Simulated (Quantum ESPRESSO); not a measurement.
# The valence band of MnSb as photoemission sees it, part 10 of 19

What would valence photoemission of MnSb look like, and what sets its shape?

Quantum ESPRESSO 7.5; DFT, PBE, plane waves, ultrasoft GBRV pseudopotentials, scalar-relativistic (the session's first sound run).

So far. Step 6 (With spin–orbit coupling: self-consistent run): The run ends at a pressure of -2.07 GPa. Step 11 (Antiparallel moments: bands): Of the bands kept, 6 cross the Fermi level on this path, both spins counted.

The database entry behind the starting cell differs from later determinations by our own check (a about 0.5 % long), so it need not match the best structure at ambient conditions.

### 12. With LDA: self-consistent run

This step: DFT, LDA, plane waves, ultrasoft GBRV pseudopotentials, scalar-relativistic (Quantum ESPRESSO 7.5).

The run is repeated with LDA on the same cell, to see how much the levels hang on the functional.

Contents of scf.in:

```
&control
  calculation = 'scf'
  prefix = 'pes'
  outdir = './tmp'
  pseudo_dir = './pp'
  tprnfor = .true.
  tstress = .true.
/
&system
  ibrav = 0
  nat = 4
  ntyp = 2
  ecutwfc = 40.0
  ecutrho = 200.0
  occupations = 'smearing'
  nbnd = 44
  smearing = 'fd'
  degauss = 0.00367
  nspin = 2
  starting_magnetization(2) = 0.267
/
&electrons
  conv_thr = 2.4e-08
  mixing_beta = 0.3
  electron_maxstep = 120
/
ATOMIC_SPECIES
Sb 121.7600 sb_lda_v1.4.uspp.F.UPF
Mn 54.9380 mn_lda_v1.5.uspp.F.UPF
CELL_PARAMETERS angstrom
 4.150000000 0.000000000 0.000000000
 -2.075000000 3.594005426 0.000000000
 0.000000000 0.000000000 5.780000000
ATOMIC_POSITIONS crystal
Sb 0.666666667 0.333333333 0.750000000
Sb 0.333333333 0.666666667 0.250000000
Mn 0.000000000 0.000000000 0.500000000
Mn 0.000000000 0.000000000 0.000000000
K_POINTS automatic
12 12 6 0 0 0
```

The run is started by

```bash
OMP_NUM_THREADS=1 mpirun -n 4 pw.x -nk 4 -in scf.in > scf.out
```

The log of the run:

```text
[banner, memory and clock lines left out]
Program PWSCF v.7.5 starts

          URL

     Message from routine setup:
     using ibrav=0 with symmetry is DISCOURAGED, use correct ibrav instead

     G-vector sticks info

     bravais-lattice index     =            0
     lattice parameter (alat)  =       7.8424  a.u.
     unit-cell volume          =     581.7699 (a.u.)^3
     number of atoms/cell      =            4
     number of atomic types    =            2
     number of electrons       =        60.00
     number of Kohn-Sham states=           44
     kinetic-energy cutoff     =      40.0000  Ry
     charge density cutoff     =     200.0000  Ry
     scf convergence threshold =      2.4E-08
     mixing beta               =       0.3000
     number of iterations used =            8  plain     mixing
     Exchange-correlation=  SLA  PZ   NOGX NOGC
                           (   1   1   0   0   0   0   0)

     celldm(1)=   7.842363  celldm(2)=   0.000000  celldm(3)=   0.000000
     celldm(4)=   0.000000  celldm(5)=   0.000000  celldm(6)=   0.000000

     crystal axes: (cart. coord. in units of alat)
               a(1) = (   1.000000   0.000000   0.000000 )
               a(2) = (  -0.500000   0.866025   0.000000 )
               a(3) = (   0.000000   0.000000   1.392771 )

     reciprocal axes: (cart. coord. in units 2 pi/alat)
               b(1) = (  1.000000  0.577350 -0.000000 )
               b(2) = (  0.000000  1.154701  0.000000 )
               b(3) = (  0.000000 -0.000000  0.717993 )

     PseudoPot. # 1 for Sb read from file:
     ./pp/sb_lda_v1.4.uspp.F.UPF
     Pseudo is Ultrasoft + core correction, Zval = 15.0
     Generated by new atomic code, or converted to UPF format
     Using radial grid of  891 points,  6 beta functions with:
                l(1) =   0
                l(2) =   0
                l(3) =   1
                l(4) =   1
                l(5) =   2
                l(6) =   2
     Q(r) pseudized with  8 coefficients,  rinner =    1.350   1.350   1.350
                                                       1.350   1.350

     PseudoPot. # 2 for Mn read from file:
     ./pp/mn_lda_v1.5.uspp.F.UPF
     Pseudo is Ultrasoft + core correction, Zval = 15.0
     Generated by new atomic code, or converted to UPF format
     Using radial grid of  859 points,  6 beta functions with:
                l(1) =   0
                l(2) =   0
                l(3) =   1
                l(4) =   1
                l(5) =   2
                l(6) =   2
     Q(r) pseudized with  8 coefficients,  rinner =    0.950   0.950   0.950
                                                       0.950   0.950

     atomic species   valence    mass     pseudopotential
     Sb               15.00   121.76000     Sb( 1.00)
     Mn               15.00    54.93800     Mn( 1.00)

     Starting magnetic structure
     atomic species   magnetization
     Sb              0.000
     Mn              0.267

     24 Sym. Ops., with inversion, found (12 have fractional translation)

   Cartesian axes

     site n.     atom                  positions (alat units)
         1        Sb     tau(   1) = (   0.5000000   0.2886751   1.0445783  )
         2        Sb     tau(   2) = (  -0.0000000   0.5773503   0.3481928  )
         3        Mn     tau(   3) = (   0.0000000   0.0000000   0.6963855  )
         4        Mn     tau(   4) = (   0.0000000   0.0000000   0.0000000  )

     number of k points=    76  Fermi-Dirac smearing, width (Ry)=  0.0037
                       cart. coord. in units 2pi/alat
        k(    1) = (   0.0000000   0.0000000   0.0000000), wk =   0.0011574
        k(    2) = (   0.0000000   0.0000000   0.1196655), wk =   0.0023148
        k(    3) = (   0.0000000   0.0000000   0.2393310), wk =   0.0023148
        k(    4) = (   0.0000000   0.0000000  -0.3589965), wk =   0.0011574
        k(    5) = (   0.0000000   0.0962250   0.0000000), wk =   0.0069444
        k(    6) = (   0.0000000   0.0962250   0.1196655), wk =   0.0138889
        k(    7) = (   0.0000000   0.0962250   0.2393310), wk =   0.0138889
        k(    8) = (   0.0000000   0.0962250  -0.3589965), wk =   0.0069444
        k(    9) = (   0.0000000   0.1924501   0.0000000), wk =   0.0069444
        k(   10) = (   0.0000000   0.1924501   0.1196655), wk =   0.0138889
        k(   11) = (   0.0000000   0.1924501   0.2393310), wk =   0.0138889
        k(   12) = (   0.0000000   0.1924501  -0.3589965), wk =   0.0069444
        k(   13) = (   0.0000000   0.2886751   0.0000000), wk =   0.0069444
        k(   14) = (   0.0000000   0.2886751   0.1196655), wk =   0.0138889
        k(   15) = (   0.0000000   0.2886751   0.2393310), wk =   0.0138889
        k(   16) = (   0.0000000   0.2886751  -0.3589965), wk =   0.0069444
[...]
k(   69) = (   0.2500000   0.5292377   0.0000000), wk =   0.0138889
        k(   70) = (   0.2500000   0.5292377   0.1196655), wk =   0.0277778
        k(   71) = (   0.2500000   0.5292377   0.2393310), wk =   0.0277778
        k(   72) = (   0.2500000   0.5292377  -0.3589965), wk =   0.0138889
        k(   73) = (   0.3333333   0.5773503   0.0000000), wk =   0.0023148
        k(   74) = (   0.3333333   0.5773503   0.1196655), wk =   0.0046296
        k(   75) = (   0.3333333   0.5773503   0.2393310), wk =   0.0046296
        k(   76) = (   0.3333333   0.5773503  -0.3589965), wk =   0.0023148

     Dense  grid:    27823 G-vectors     FFT dimensions: (  36,  36,  50)

     Smooth grid:    19843 G-vectors     FFT dimensions: (  32,  32,  48)

     Check: negative core charge=   -0.000033
     Generating pointlists ...
     new r_m :   0.2781 (alat units)  2.1811 (a.u.) for type    1
     new r_m :   0.2781 (alat units)  2.1811 (a.u.) for type    2

     Initial potential from superposition of free atoms

     starting charge      56.9998, renormalised to      60.0000
     Starting wfcs are   44 randomized atomic wfcs

     per-process dynamical memory:    97.0 Mb

     Self-consistent Calculation

     iteration #  1     ecut=    40.00 Ry     beta= 0.30
     Davidson diagonalization with overlap
     ethr =  1.00E-02,  avg # of iterations =  5.9

     total energy              =    -788.48928680 Ry
     estimated scf accuracy    <      11.31075837 Ry

     total magnetization       =     4.41 Bohr mag/cell
     absolute magnetization    =     4.68 Bohr mag/cell

     iteration #  2     ecut=    40.00 Ry     beta= 0.30
     Davidson diagonalization with overlap
     ethr =  1.00E-02,  avg # of iterations =  3.1

     total energy              =    -789.34540424 Ry
     estimated scf accuracy    <      16.19774572 Ry

     total magnetization       =     1.86 Bohr mag/cell
     absolute magnetization    =     2.54 Bohr mag/cell

     iteration #  3     ecut=    40.00 Ry     beta= 0.30
     Davidson diagonalization with overlap
     ethr =  1.00E-02,  avg # of iterations =  2.0

     total energy              =    -791.36839063 Ry
     estimated scf accuracy    <       0.66648122 Ry

     total magnetization       =     6.24 Bohr mag/cell
     absolute magnetization    =     6.69 Bohr mag/cell

     iteration #  4     ecut=    40.00 Ry     beta= 0.30
     Davidson diagonalization with overlap
     ethr =  1.11E-03,  avg # of iterations =  1.9

     total energy              =    -791.44980693 Ry
     estimated scf accuracy    <       0.01837597 Ry

     total magnetization       =     6.27 Bohr mag/cell
     absolute magnetization    =     6.82 Bohr mag/cell

     iteration #  5     ecut=    40.00 Ry     beta= 0.30
     Davidson diagonalization with overlap
     ethr =  3.06E-05,  avg # of iterations =  4.2

     total energy              =    -791.45478963 Ry
     estimated scf accuracy    <       0.00448969 Ry

     total magnetization       =     6.39 Bohr mag/cell
     absolute magnetization    =     7.00 Bohr mag/cell

     iteration #  6     ecut=    40.00 Ry     beta= 0.30
     Davidson diagonalization with overlap
     ethr =  7.48E-06,  avg # of iterations =  2.1

     total energy              =    -791.45562048 Ry
     estimated scf accuracy    <       0.00253152 Ry

     total magnetization       =     6.45 Bohr mag/cell
     absolute magnetization    =     7.10 Bohr mag/cell

     iteration #  7     ecut=    40.00 Ry     beta= 0.30
     Davidson diagonalization with overlap
     ethr =  4.22E-06,  avg # of iterations =  1.6

     total energy              =    -791.45602883 Ry
     estimated scf accuracy    <       0.00027345 Ry

     total magnetization       =     6.48 Bohr mag/cell
     absolute magnetization    =     7.16 Bohr mag/cell

     iteration #  8     ecut=    40.00 Ry     beta= 0.30
     Davidson diagonalization with overlap
     ethr =  4.56E-07,  avg # of iterations =  2.1

     total energy              =    -791.45610423 Ry
     estimated scf accuracy    <       0.00005858 Ry

     total magnetization       =     6.51 Bohr mag/cell
     absolute magnetization    =     7.21 Bohr mag/cell

     iteration #  9     ecut=    40.00 Ry     beta= 0.30
     Davidson diagonalization with overlap
     ethr =  9.76E-08,  avg # of iterations =  2.0

     total energy              =    -791.45611333 Ry
     estimated scf accuracy    <       0.00001680 Ry

     total magnetization       =     6.53 Bohr mag/cell
     absolute magnetization    =     7.23 Bohr mag/cell

     iteration # 10     ecut=    40.00 Ry     beta= 0.30
     Davidson diagonalization with overlap
     ethr =  2.80E-08,  avg # of iterations =  1.7

     total energy              =    -791.45611785 Ry
     estimated scf accuracy    <       0.00000040 Ry

     total magnetization       =     6.53 Bohr mag/cell
     absolute magnetization    =     7.24 Bohr mag/cell

     iteration # 11     ecut=    40.00 Ry     beta= 0.30
     Davidson diagonalization with overlap
     ethr =  6.69E-10,  avg # of iterations =  3.3

     total energy              =    -791.45611797 Ry
     estimated scf accuracy    <       0.00000022 Ry

     total magnetization       =     6.53 Bohr mag/cell
     absolute magnetization    =     7.24 Bohr mag/cell

     iteration # 12     ecut=    40.00 Ry     beta= 0.30
     Davidson diagonalization with overlap
     ethr =  3.73E-10,  avg # of iterations =  2.1

     Magnetic moment per site  (integrated on atomic sphere of radius R)
     atom   1 (R=0.278)  charge= 12.4956  magn= -0.1062
     atom   2 (R=0.278)  charge= 12.4956  magn= -0.1062
     atom   3 (R=0.278)  charge= 13.7401  magn=  3.3119
     atom   4 (R=0.278)  charge= 13.7401  magn=  3.3119

     End of self-consistent calculation

     Number of k-points >= 100: set verbosity='high' to print the bands.

     the Fermi energy is    11.7396 ev

!    total energy              =    -791.45611802 Ry
     estimated scf accuracy    <          4.0E-09 Ry
     smearing contrib. (-TS)   =      -0.00139536 Ry
     internal energy E=F+TS    =    -791.45472266 Ry

     The total energy is F=E-TS. E is the sum of the following terms:
     one-electron contribution =    -399.98958011 Ry
     hartree contribution      =     228.74360554 Ry
     xc contribution           =    -139.36777663 Ry
     ewald contribution        =    -480.84097146 Ry

     total magnetization       =     6.53 Bohr mag/cell
     absolute magnetization    =     7.24 Bohr mag/cell

     convergence has been achieved in  12 iterations

     Forces acting on atoms (cartesian axes, Ry/au):

     atom    1 type  1   force =     0.00000000   -0.00000000    0.00000000
     atom    2 type  1   force =     0.00000000    0.00000000   -0.00000000
     atom    3 type  2   force =     0.00000000   -0.00000000    0.00000000
     atom    4 type  2   force =     0.00000000    0.00000000    0.00000000

     Total force =     0.000000     Total SCF correction =     0.000000

     Computing stress (Cartesian axis) and pressure

          total   stress  (Ry/bohr**3)                   (kbar)     P=     -104.59
  -0.00068171   0.00000000   0.00000000         -100.28        0.00        0.00
  -0.00000000  -0.00068171  -0.00000000           -0.00     -100.28       -0.00
   0.00000000   0.00000000  -0.00076958            0.00        0.00     -113.21

     XML data file, charge density, pseudopotentials, collected wavefunctions

                                        0.00s GPU  (    1728 calls)
```

Run time: 70 s. Hardware: 4 MPI ranks of Arm Neoverse V2, shared host; 4.7 min of CPU time.

Numbers from this step:

* free energy: -10768.3091 eV
* Fermi energy: 11.74 eV
* pressure: -10.46 GPa
* absolute magnetization: 7.24 μB
* magnetization: 6.53 μB
* site moments: -0.1062, -0.1062, 3.312, 3.312 μB

The cell carries a net spin moment of 6.53 μB and an absolute one of 7.24 μB.

(Part 10 of 19 ends here.)

[Logs are printed without paths, hosts, clocks, repeated set-up lines and the standing remarks that a program may print on its own settings, such as how far it seeks lower states.]

[Hosts, paths, dates, database ids (printed as entryN), source tags and the programs' standing remarks are cut or masked in the printed files.]

[Maps of the electrostatic potential energy from the unnamed code leave out the sawtooth potential of an applied field or a dipole correction, so their vacuum need not be flat; work functions include it.]

[Peak lists hold at most the 14 tallest peaks of each spectrum; further lines can be left out.]
